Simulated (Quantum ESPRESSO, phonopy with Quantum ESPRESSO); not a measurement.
# Be2C (Fm-3m): a volume series of phonon spectra

Wanted: mode Grüneisen parameters of Be2C and a free-energy fit over volumes.

What experiment has found for this phase:
- heat capacity C_P per formula unit 43.3 J/mol/K near room temperature (given in “High-Throughput Prediction of Finite-Temperature Properties using the Quasi-Harmonic Approximation”, 2016, arXiv:1603.06924)

Calculated with Quantum ESPRESSO 7.5; DFT LDA, scalar-relativistic, plane waves, GBRV ultrasoft pseudopotentials.

This is a report of a sequence of runs, with most program output left out.

The database entry behind the starting cell differs from later determinations by our own check (0.1 to 0.3 % short, probably kX units), so it need not match the best structure at ambient conditions.

**1. The structure**

It takes space group Fm-3m (No. 225, cubic). Conventional cell: a = 4.330 Å, b = 4.330 Å, c = 4.330 Å, α = 90.00°, β = 90.00°, γ = 90.00°. Nearest to Be lie 4 C at 1.87 Å. Nearest to C lie 8 Be at 1.87 Å. Farther neighbours are not listed.

**2. A first coarse run**

Before spending time, one coarse run tells the gap and the pressure of the starting cell.

probe.in

```
&CONTROL
  calculation = 'scf'
  prefix      = 'x'
  outdir      = './tmp'
  pseudo_dir  = './pseudo'
  tprnfor     = .true.
  tstress     = .true.
  verbosity   = 'high'
/
&SYSTEM
  ibrav       = 0
  nat         = 3
  ntyp        = 2
  ecutwfc     = 45.0
  ecutrho     = 270.0
  occupations = 'smearing'
  smearing    = 'gaussian'
  degauss     = 0.01
/
&ELECTRONS
  conv_thr         = 1.0d-07
  mixing_beta      = 0.7
  electron_maxstep = 100
/
ATOMIC_SPECIES
 Be      9.0122  Be.upf
 C      12.0110  C.upf
CELL_PARAMETERS angstrom
     0.000000000    2.165000000    2.165000000
     2.165000000    0.000000000    2.165000000
     2.165000000    2.165000000    0.000000000
ATOMIC_POSITIONS crystal
 Be     0.250000000   0.250000000   0.250000000
 Be     0.750000000   0.750000000   0.750000000
 C      0.000000000   0.000000000   0.000000000
K_POINTS automatic
 8 8 8 0 0 0
```

Command:

```console
$ OMP_NUM_THREADS=1 mpirun -n 8 pw.x -nk 8 -in probe.in > probe.out
```

The job ended after 1.5 s (8 MPI ranks of Arm Neoverse V1, shared host; 10 s of CPU time).

Numbers from this step:

```yaml
volume_per_atom: 6.765 Å³
pressure: -8.532 GPa
gap_on_the_k_mesh: 1.182 eV
```

The start is under -8.5 GPa at this level and looks like an insulator or semiconductor on this mesh.

**3. Relaxation**

The vibrations must be taken about the equilibrium of this functional, not about the starting cell, so the structure is relaxed.

relax.in

```
&CONTROL
  calculation   = 'vc-relax'
  prefix        = 'x'
  outdir        = './tmp'
  pseudo_dir    = './pseudo'
  tprnfor       = .true.
  tstress       = .true.
  forc_conv_thr = 2.0d-05
  etot_conv_thr = 1.0d-07
  nstep         = 40
/
&SYSTEM
  ibrav       = 0
  nat         = 3
  ntyp        = 2
  ecutwfc     = 45.0
  ecutrho     = 270.0
  occupations = 'fixed'
  nbnd        = 8
/
&ELECTRONS
  conv_thr         = 1.0d-11
  mixing_beta      = 0.7
  electron_maxstep = 100
/
&IONS
/
&CELL
  press_conv_thr = 0.1
/
ATOMIC_SPECIES
 Be      9.0122  Be.upf
 C      12.0110  C.upf
CELL_PARAMETERS angstrom
     0.000000000    2.165000000    2.165000000
     2.165000000    0.000000000    2.165000000
     2.165000000    2.165000000    0.000000000
ATOMIC_POSITIONS crystal
 Be     0.250000000   0.250000000   0.250000000
 Be     0.750000000   0.750000000   0.750000000
 C      0.000000000   0.000000000   0.000000000
K_POINTS automatic
 6 6 6 0 0 0
```

Command:

```console
$ OMP_NUM_THREADS=1 mpirun -n 8 pw.x -nk 8 -in relax.in > relax.out
```

It took 3 s on 8 MPI ranks.

The steps of the relaxation:

| step | energy less that of the first step (eV) | largest force (eV/Å) | volume (Å³) |
| --- | --- | --- | --- |
| 1 | 0.0000 | 0.0000 | 20.30 |
| 2 | -0.0231 | 0.0000 | 19.42 |
| 3 | -0.0231 | 0.0000 | 19.46 |
| 4 | -0.0231 | 0.0000 | 19.46 |
| 5 | -0.0221 | 0.0000 | 19.46 |

| conventional cell, symmetrised | before | after | change |
| --- | --- | --- | --- |
| a (Å) | 4.330 | 4.269 | -1.4 % |
| b (Å) | 4.330 | 4.269 | -1.4 % |
| c (Å) | 4.330 | 4.269 | -1.4 % |
| volume (Å³/atom) | 6.77 | 6.49 | -4.1 % |

The relaxed structure:

```xyz
3
Lattice="0.0000 2.1347 2.1347 2.1347 0.0000 2.1347 2.1347 2.1347 0.0000" Properties=species:S:1:pos:R:3 pbc="T T T"
Be    1.0673    1.0673    1.0673
Be    3.2020    3.2020    3.2020
C     0.0000    0.0000    0.0000
```

A gap read on the k-mesh alone can miss the band edges.

This step gave:

| Item | Value |
| --- | --- |
| volume per atom | 6.485 Å³ |
| pressure | -0.05700 GPa |
| gap on the k-mesh | 1.202 eV |

After the last step pw.x solved the final cell once more on a basis chosen for it, which moves the energy without moving the atoms.

**4. Ground state at this cell**

A tight ground state at this cell gives the energy of this member; its pressure is the stress at this cutoff, which can carry an offset from the finite basis.

scf.in

```
&CONTROL
  calculation = 'scf'
  prefix      = 'x'
  outdir      = './tmp'
  pseudo_dir  = './pseudo'
  tprnfor     = .true.
  tstress     = .true.
/
&SYSTEM
  ibrav       = 0
  nat         = 3
  ntyp        = 2
  ecutwfc     = 45.0
  ecutrho     = 270.0
  occupations = 'fixed'
  nbnd        = 8
/
&ELECTRONS
  conv_thr         = 1.0d-12
  mixing_beta      = 0.7
  electron_maxstep = 100
/
ATOMIC_SPECIES
 Be      9.0122  Be.upf
 C      12.0110  C.upf
CELL_PARAMETERS angstrom
     0.000000000    2.134686790    2.134686790
     2.134686790    0.000000000    2.134686790
     2.134686790    2.134686790    0.000000000
ATOMIC_POSITIONS crystal
 Be     0.250000000   0.250000000   0.250000000
 Be     0.750000000   0.750000000   0.750000000
 C      0.000000000   0.000000000   0.000000000
K_POINTS automatic
 6 6 6 0 0 0
```

Command:

```console
$ OMP_NUM_THREADS=1 mpirun -n 8 pw.x -nk 8 -in scf.in > scf.out
```

Run time: 1.2 s. Hardware: 8 MPI ranks; 9.1 s of CPU time.

On a basis chosen for the relaxed cell the pressure is -0.057 GPa, small enough for phonons.

**5. Zone-centre response**

In a polar crystal the Born charges and ε∞ give the long-range dipole term that a finite supercell misses. They are those of this k-mesh and were not tested on a denser one; where the gap is small they converge slowly, and the LO modes with them.

ph.in

```
phonons
&INPUTPH
  prefix = 'x'
  outdir = './tmp'
  fildyn = 'x.dyn'
  tr2_ph = 1.0d-18
  epsil  = .true.
/
0.000000000 0.000000000 0.000000000
```

scf.in is that of step 4.

Command:

```console
$ OMP_NUM_THREADS=1 mpirun -n 8 ph.x -nk 8 -in ph.in > ph.out
```

Run time: 11 s. Hardware: 8 MPI ranks; 87 s of CPU time.

ε∞:

```
7.16 0.00 0.00
0.00 7.16 0.00
0.00 0.00 7.16
```

Born charge (rows field, columns displacement), before the sum rule (e), principal values of the symmetric part by kind of site:

| atom | atoms with these values | low | middle | high | mean |
| --- | --- | --- | --- | --- | --- |
| Be1 | 2 | 1.54 | 1.54 | 1.54 | 1.54 |
| C3 | 1 | -3.13 | -3.13 | -3.13 | -3.13 |

In full for C3:

```
-3.13  0.00  0.00
 0.00 -3.13  0.00
 0.00  0.00 -3.13
```

The Born charges sum to zero within 0.059 e; the rest is removed before use. Acoustic frequencies in this log differ from zero by the error of the sum rule, which ph.x does not impose.

**6. A displaced supercell**

One atom (for the harmonic constants) or a pair of atoms (for the cubic ones) is moved by a few hundredths of an ångström; the forces on all atoms give a column of force constants. The threshold is tight because the forces are small.

System of this step: Be2C. The cell holds 81 atoms: 54 Be and 27 C. Its edges and angles: a = 9.057 Å, b = 9.057 Å, c = 9.057 Å, α = 60.0°, β = 60.0°, γ = 60.0°. It derives from Be2C, repeated 3×3×3.

disp-00002.in

```
&CONTROL
  calculation = 'scf'
  prefix      = 'x'
  outdir      = './tmp'
  pseudo_dir  = './pseudo'
  tprnfor     = .true.
  disk_io     = 'none'
/
&SYSTEM
  ibrav       = 0
  nat         = 81
  ntyp        = 2
  ecutwfc     = 45.0
  ecutrho     = 270.0
  occupations = 'fixed'
  nbnd        = 164
/
&ELECTRONS
  conv_thr         = 1.0d-11
  mixing_beta      = 0.7
  electron_maxstep = 100
/
ATOMIC_SPECIES
 Be      9.0122  Be.upf
 C      12.0110  C.upf
CELL_PARAMETERS angstrom
     0.000000000    6.404060370    6.404060370
     6.404060370    0.000000000    6.404060370
     6.404060370    6.404060370    0.000000000
ATOMIC_POSITIONS crystal
 Be     0.083333333   0.083333333   0.083333333
 Be     0.416666667   0.083333333   0.083333333
 Be     0.750000000   0.083333333   0.083333333
 Be     0.083333333   0.416666667   0.083333333
 Be     0.416666667   0.416666667   0.083333333
 Be     0.750000000   0.416666667   0.083333333
 Be     0.083333333   0.750000000   0.083333333
 Be     0.416666667   0.750000000   0.083333333
[... 69 atom lines left out ...]
 C      0.666666667   0.333333333   0.666666667
 C      0.000000000   0.666666667   0.666666667
 C      0.333333333   0.666666667   0.666666667
 C      0.666666667   0.666666667   0.666666667
K_POINTS automatic
 3 3 3 0 0 0
```

Command:

```console
$ OMP_NUM_THREADS=1 mpirun -n 4 pw.x -nk 4 -in disp-00002.in > disp-00002.out
```

Wall time 13 min (4 MPI ranks); 52 min of CPU time.

This step gave:

```
gap on the k-mesh : 1.348 eV
```

Force (size) by element, in eV/Å:

| element | atoms | mean | spread (r.m.s.) | least | largest |
| --- | --- | --- | --- | --- | --- |
| Be | 54 | 0.009 | 0.012 | 0.000 | 0.048 |
| C | 27 | 0.029 | 0.077 | 0.001 | 0.415 |

The atoms with the largest values:

| atom | x, y, z (Å) | force (eV/Å) |
| --- | --- | --- |
| C55 | 0.00, 0.01, 0.01 | 0.000, -0.294, -0.294 |
| C56 | 0.00, 2.13, 2.13 | 0.000, 0.037, 0.037 |
| C57 | 0.00, 4.27, 4.27 | 0.000, 0.036, 0.036 |
| Be1 | 1.07, 1.07, 1.07 | 0.011, 0.033, 0.033 |
| Be52 | 11.74, 7.47, 7.47 | -0.011, 0.033, 0.033 |
| Be3 | 1.07, 5.34, 5.34 | -0.006, 0.028, 0.028 |
| Be54 | 11.74, 11.74, 11.74 | 0.006, 0.028, 0.028 |
| Be7 | 5.34, 1.07, 5.34 | 0.000, 0.022, 0.022 |

**7. A displaced supercell**

disp-00001.in, as its differences from disp-00002.in of step 6:

```diff
@@ -30,3 +30,3 @@
 ATOMIC_POSITIONS crystal
- Be     0.083333333   0.083333333   0.083333333
+ Be     0.085541641   0.083333333   0.083333333
  Be     0.416666667   0.083333333   0.083333333
@@ -84,3 +84,3 @@
  Be     0.916666667   0.916666667   0.916666667
- C      0.002208308   0.000000000   0.000000000
+ C      0.000000000   0.000000000   0.000000000
  C      0.333333333   0.000000000   0.000000000
```

Command:

```console
$ OMP_NUM_THREADS=1 mpirun -n 4 pw.x -nk 4 -in disp-00001.in > disp-00001.out
```

It took 18 min on 4 MPI ranks; 71 min of CPU time.

**8. Phonons, V/V0 1**

This step: DFT LDA, scalar-relativistic, plane waves, GBRV ultrasoft pseudopotentials (phonopy with Quantum ESPRESSO 4.10.0 / 7.5).

Run time: 18 min. Hardware: 8 threads; 2.1 h of CPU time.

Numbers from this step:

* point group: m-3m
* highest frequency: 985.9 cm⁻¹
* Debye temperature from the second moment: 1228 K
* lowest frequency on the path: 0.1 cm⁻¹
* zero-point energy: 0.3570 eV/cell

Phonopy, LO-TO term from ph.x's tensors. Phonon branches along the path, in cm⁻¹:

| point | branch 1 | branch 2 | branch 3 | branch 4 | branch 5 | branch 6 | branch 7 | branch 8 | branch 9 |
| --- | --- | --- | --- | --- | --- | --- | --- | --- | --- |
| Γ | 0 | 0 | 0 | 676 | 676 | 723 | 723 | 723 | 965 |
| halfway | 301 | 301 | 543 | 606 | 650 | 650 | 752 | 752 | 979 |
| X | 427 | 427 | 439 | 661 | 661 | 732 | 732 | 829 | 972 |
| halfway | 424 | 438 | 465 | 648 | 682 | 732 | 735 | 817 | 954 |
| U | 431 | 468 | 515 | 610 | 721 | 738 | 739 | 786 | 910 |
| jump to K | 431 | 468 | 515 | 610 | 721 | 738 | 739 | 786 | 910 |
| halfway | 326 | 373 | 525 | 623 | 642 | 716 | 732 | 744 | 926 |
| Γ | 0 | 0 | 0 | 676 | 676 | 723 | 723 | 723 | 965 |
| halfway | 296 | 296 | 450 | 664 | 664 | 707 | 707 | 728 | 941 |
| L | 443 | 443 | 634 | 634 | 637 | 690 | 690 | 824 | 827 |
| halfway | 454 | 470 | 553 | 626 | 666 | 689 | 774 | 810 | 846 |
| W | 398 | 479 | 593 | 593 | 658 | 754 | 754 | 843 | 860 |
| halfway | 406 | 465 | 482 | 660 | 670 | 714 | 766 | 807 | 937 |
| X | 427 | 427 | 439 | 661 | 661 | 732 | 732 | 829 | 972 |

Harmonic. Thermo, by row:

| T (K) | F_vib (meV/atom) | S (J/mol-atom/K) | C_V (J/mol-atom/K) |
| --- | --- | --- | --- |
| 0 | 119 | 0 | 0 |
| 50 | 119 | 0.02 | 0.07 |
| 100 | 119 | 0.244 | 0.892 |
| 150 | 118.7 | 0.995 | 3.194 |
| 200 | 117.8 | 2.339 | 6.357 |
| 250 | 116.2 | 4.103 | 9.521 |
| 300 | 113.5 | 6.089 | 12.26 |
| 350 | 109.8 | 8.153 | 14.5 |
| 400 | 105.1 | 10.21 | 16.28 |
| 450 | 99.26 | 12.21 | 17.69 |
| 500 | 92.43 | 14.14 | 18.8 |
| 550 | 84.63 | 15.97 | 19.7 |
| 600 | 75.89 | 17.72 | 20.42 |
| 650 | 66.28 | 19.38 | 21.01 |
| 700 | 55.83 | 20.95 | 21.5 |
| 750 | 44.58 | 22.45 | 21.9 |
| 800 | 32.57 | 23.87 | 22.24 |
| 850 | 19.85 | 25.23 | 22.52 |
| 900 | 6.43 | 26.52 | 22.77 |
| 950 | -7.63 | 27.76 | 22.98 |
| 1000 | -22.33 | 28.95 | 23.16 |

The modes has structure finer than the step of the table below, so its rows give means over 25 cm⁻¹, whole bins alone (the curve runs from -10 to 1026 cm⁻¹). Peaks (cm⁻¹: height): Be 419.8: 0.0166, 478.4: 0.0146, 556.6: 0.00976, 654.3: 0.0182, 738.9: 0.0254, 869.2: 0.0065; C 452.4: 0.00346, 654.3: 0.0188, 712.9: 0.0143, 953.8: 0.00336.

Phonopy on the run's constants, 21x21x21 mesh, Gaussian sigma 7.4 cm⁻¹. The modes by wavenumber; means over each step; values in 1/cm⁻¹/cell:

| wavenumber (cm⁻¹) | Be | C |
| --- | --- | --- |
| 25 | 0 | 0 |
| 50 | 3.9e-5 | 2.3e-5 |
| 75 | 5.6e-5 | 3.3e-5 |
| 100 | 1.6e-4 | 1.0e-4 |
| 125 | 1.6e-4 | 1.1e-4 |
| 150 | 3.2e-4 | 2.1e-4 |
| 175 | 4.2e-4 | 2.7e-4 |
| 200 | 5.6e-4 | 3.6e-4 |
| 225 | 7.6e-4 | 4.5e-4 |
| 250 | 0.00104 | 6.3e-4 |
| 275 | 0.00120 | 6.6e-4 |
| 300 | 0.00185 | 0.00101 |
| 325 | 0.00212 | 0.00104 |
| 350 | 0.00308 | 0.00139 |
| 375 | 0.00448 | 0.00175 |
| 400 | 0.00944 | 0.00194 |
| 425 | 0.0150 | 0.00263 |
| 450 | 0.0115 | 0.00306 |
| 475 | 0.0131 | 0.00237 |
| 500 | 0.00722 | 0.00117 |
| 525 | 0.00635 | 0.00106 |
| 550 | 0.00898 | 0.00192 |
| 575 | 0.00764 | 0.00177 |
| 600 | 0.00860 | 0.00276 |
| 625 | 0.0116 | 0.00566 |
| 650 | 0.0158 | 0.0151 |
| 675 | 0.0107 | 0.0108 |
| 700 | 0.0129 | 0.0119 |
| 725 | 0.0202 | 0.0130 |
| 750 | 0.0209 | 0.00892 |
| 775 | 0.00926 | 0.00814 |
| 800 | 0.00535 | 0.00531 |
| 825 | 0.00251 | 0.00155 |
| 850 | 0.00330 | 0.00109 |
| 875 | 0.00587 | 0.00208 |
| 900 | 0.00496 | 0.00229 |
| 925 | 0.00489 | 0.00269 |
| 950 | 0.00496 | 0.00316 |
| 975 | 0.00262 | 0.00144 |
| 1000 | 1.4e-4 | 6.2e-5 |

No LO-TO term. The modes at Γ (shares of kinetic energy by element, %):

| mode | frequency (cm⁻¹) | symmetry | Be % | C % |
| --- | --- | --- | --- | --- |
| 1 | 0.0 | T1u | 60 | 40 |
| 2 | 0.0 | T1u | 60 | 40 |
| 3 | 0.0 | T1u | 60 | 40 |
| 4 | 675.7 | T1u | 40 | 60 |
| 5 | 675.7 | T1u | 40 | 60 |
| 6 | 675.7 | T1u | 40 | 60 |
| 7 | 723.2 | T2g | 100 | 0 |
| 8 | 723.2 | T2g | 100 | 0 |
| 9 | 723.2 | T2g | 100 | 0 |

Displacements in mode 5 (675.7 cm⁻¹), the largest set to 1:
```
Be1  0.48 -0.31 -0.67
Be2  0.48 -0.31 -0.67
C3  -0.72  0.47  1.00
```

Displacements in mode 9 (723.2 cm⁻¹), the largest set to 1:
```
Be1 -1.00  0.02 -0.08
Be2  1.00 -0.02  0.08
C3   0.00  0.00  0.00
```

No mode is imaginary beyond numerical noise along the path.

The time given is that of the 2 pw.x runs on displaced cells behind this step.

The supercell is 7.4 Å across at its narrowest and was not tested against a larger one: only its own wavevectors are exact, and acoustic branches between them, with the entropy at low temperature, can be off.

**9. Ground state at this cell, V/V0 1.015**

This step: DFT LDA, scalar-relativistic, plane waves, GBRV ultrasoft pseudopotentials (Quantum ESPRESSO 7.5).

System of this step: Be2C. It takes space group Fm-3m (No. 225, cubic). The conventional cell has a = 4.291 Å, b = 4.291 Å, c = 4.291 Å, α = 90.00°, β = 90.00°, γ = 90.00°. Be has 4 C at 1.86 Å nearest. Nearest to C lie 8 Be at 1.86 Å. Farther neighbours are not listed.

Changes to scf.in since step 5:

```diff
@@ -26,5 +26,5 @@
 CELL_PARAMETERS angstrom
-     0.000000000    2.134686790    2.134686790
-     2.134686790    0.000000000    2.134686790
-     2.134686790    2.134686790    0.000000000
+     0.000000000    2.145307297    2.145307297
+     2.145307297    0.000000000    2.145307297
+     2.145307297    2.145307297    0.000000000
 ATOMIC_POSITIONS crystal
```

Command:

```console
$ OMP_NUM_THREADS=1 mpirun -n 8 pw.x -nk 8 -in scf.in > scf.out
```

The job ended after 1.3 s (8 MPI ranks).

At this level the gap is 1.19 eV on the k-mesh of the self-consistent run, which can miss the band edges.

**10. Born charges and dielectric tensor**

ph.in is that of step 5.

scf.in is that of step 9.

Command:

```console
$ OMP_NUM_THREADS=1 mpirun -n 8 ph.x -nk 8 -in ph.in > ph.out
```

The job ended after 14 s (8 MPI ranks).

The Born charges sum to zero within 0.060 e; the rest is removed before use. Acoustic frequencies in this log differ from zero by the error of the sum rule, which ph.x does not impose.

**11. Forces on a displaced cell**

System of this step: Be2C. The cell holds 81 atoms: 54 Be and 27 C. Its edges and angles: a = 9.102 Å, b = 9.102 Å, c = 9.102 Å, α = 60.0°, β = 60.0°, γ = 60.0°. It derives from Be2C, repeated 3×3×3.

Changes to disp-00001.in since step 7:

```diff
@@ -26,7 +26,7 @@
 CELL_PARAMETERS angstrom
-     0.000000000    6.404060370    6.404060370
-     6.404060370    0.000000000    6.404060370
-     6.404060370    6.404060370    0.000000000
+     0.000000000    6.435921891    6.435921891
+     6.435921891    0.000000000    6.435921891
+     6.435921891    6.435921891    0.000000000
 ATOMIC_POSITIONS crystal
- Be     0.085541641   0.083333333   0.083333333
+ Be     0.085530709   0.083333333   0.083333333
  Be     0.416666667   0.083333333   0.083333333
```

Command:

```console
$ OMP_NUM_THREADS=1 mpirun -n 4 pw.x -nk 4 -in disp-00001.in > disp-00001.out
```

Elapsed: 18 min, on 4 MPI ranks; 71 min of CPU time.

**12. Phonons, V/V0 1.015**

This step: DFT LDA, scalar-relativistic, plane waves, GBRV ultrasoft pseudopotentials (phonopy with Quantum ESPRESSO 4.10.0 / 7.5).

Run time: 18 min. Hardware: 8 threads; 2 h of CPU time.

Phonopy, LO-TO term from ph.x's tensors. The phonon branches at the labelled points (cm⁻¹):

| point | branch 1 | branch 2 | branch 3 | branch 4 | branch 5 | branch 6 | branch 7 | branch 8 | branch 9 |
| --- | --- | --- | --- | --- | --- | --- | --- | --- | --- |
| Γ | 0 | 0 | 0 | 658 | 658 | 711 | 711 | 711 | 950 |
| halfway | 294 | 294 | 535 | 594 | 637 | 637 | 736 | 736 | 965 |
| X | 416 | 416 | 428 | 653 | 653 | 714 | 714 | 816 | 961 |
| halfway | 413 | 427 | 454 | 640 | 674 | 715 | 717 | 805 | 943 |
| U | 420 | 456 | 503 | 604 | 704 | 721 | 730 | 774 | 897 |
| jump to K | 420 | 456 | 503 | 604 | 704 | 721 | 730 | 774 | 897 |
| halfway | 319 | 370 | 515 | 610 | 631 | 698 | 716 | 733 | 912 |
| Γ | 0 | 0 | 0 | 658 | 658 | 711 | 711 | 711 | 950 |
| halfway | 293 | 293 | 441 | 651 | 651 | 690 | 690 | 718 | 927 |
| L | 440 | 440 | 622 | 622 | 622 | 671 | 671 | 814 | 816 |
| halfway | 445 | 462 | 543 | 618 | 650 | 673 | 758 | 799 | 833 |
| W | 386 | 468 | 581 | 581 | 648 | 741 | 741 | 828 | 848 |
| halfway | 395 | 454 | 470 | 651 | 663 | 694 | 750 | 794 | 925 |
| X | 416 | 416 | 428 | 653 | 653 | 714 | 714 | 816 | 961 |

No mode is imaginary beyond numerical noise along the path. The highest zone-centre mode (no LO–TO term) moved by -1.7 % for a volume change of +1.5 %.

The time given is that of the 2 pw.x runs on displaced cells behind this step.

**13. Self-consistent run, V/V0 0.985**

This step: DFT LDA, scalar-relativistic, plane waves, GBRV ultrasoft pseudopotentials (Quantum ESPRESSO 7.5).

System of this step: Be2C. Symmetry: Fm-3m, No. 225, cubic system. The conventional cell has a = 4.248 Å, b = 4.248 Å, c = 4.248 Å, α = 90.00°, β = 90.00°, γ = 90.00°. Nearest to Be lie 4 C at 1.84 Å. C has 8 Be at 1.84 Å nearest. Farther neighbours are not listed.

Changes to scf.in since step 10:

```diff
@@ -26,5 +26,5 @@
 CELL_PARAMETERS angstrom
-     0.000000000    2.145307297    2.145307297
-     2.145307297    0.000000000    2.145307297
-     2.145307297    2.145307297    0.000000000
+     0.000000000    2.123959540    2.123959540
+     2.123959540    0.000000000    2.123959540
+     2.123959540    2.123959540    0.000000000
 ATOMIC_POSITIONS crystal
```

Command:

```console
$ OMP_NUM_THREADS=1 mpirun -n 8 pw.x -nk 8 -in scf.in > scf.out
```

Elapsed: 1.2 s, on 8 MPI ranks; 9.1 s of CPU time.

The run ends at a pressure of 3.30 GPa.

**14. Born charges and dielectric tensor**

ph.in is that of step 10.

scf.in is that of step 13.

Command:

```console
$ OMP_NUM_THREADS=1 mpirun -n 8 ph.x -nk 8 -in ph.in > ph.out
```

It took 11 s on 8 MPI ranks.

The Born charges sum to zero within 0.057 e; the rest is removed before use. Acoustic frequencies in this log differ from zero by the error of the sum rule, which ph.x does not impose.

**15. Forces on a displaced cell**

System of this step: Be2C. The cell holds 81 atoms: 54 Be and 27 C. Its edges and angles: a = 9.011 Å, b = 9.011 Å, c = 9.011 Å, α = 60.0°, β = 60.0°, γ = 60.0°. It derives from Be2C, repeated 3×3×3.

Changes to disp-00001.in since step 11:

```diff
@@ -26,7 +26,7 @@
 CELL_PARAMETERS angstrom
-     0.000000000    6.435921891    6.435921891
-     6.435921891    0.000000000    6.435921891
-     6.435921891    6.435921891    0.000000000
+     0.000000000    6.371878619    6.371878619
+     6.371878619    0.000000000    6.371878619
+     6.371878619    6.371878619    0.000000000
 ATOMIC_POSITIONS crystal
- Be     0.085530709   0.083333333   0.083333333
+ Be     0.085552794   0.083333333   0.083333333
  Be     0.416666667   0.083333333   0.083333333
```

Command:

```console
$ OMP_NUM_THREADS=1 mpirun -n 4 pw.x -nk 4 -in disp-00001.in > disp-00001.out
```

It took 17 min on 4 MPI ranks; 70 min of CPU time.

(Continued in part 2 of 2.)

[Logs are printed without paths, hosts, clocks, repeated set-up lines and the standing remarks that a program may print on its own settings, such as how far it seeks lower states.]

[Hosts, paths, dates, database ids (printed as entryN), source tags and the programs' standing remarks are cut or masked in the printed files.]

[A step with changed settings may run another functional than the one named; its input shows which.]

[Of the runs on displaced cells, only some may be shown.]
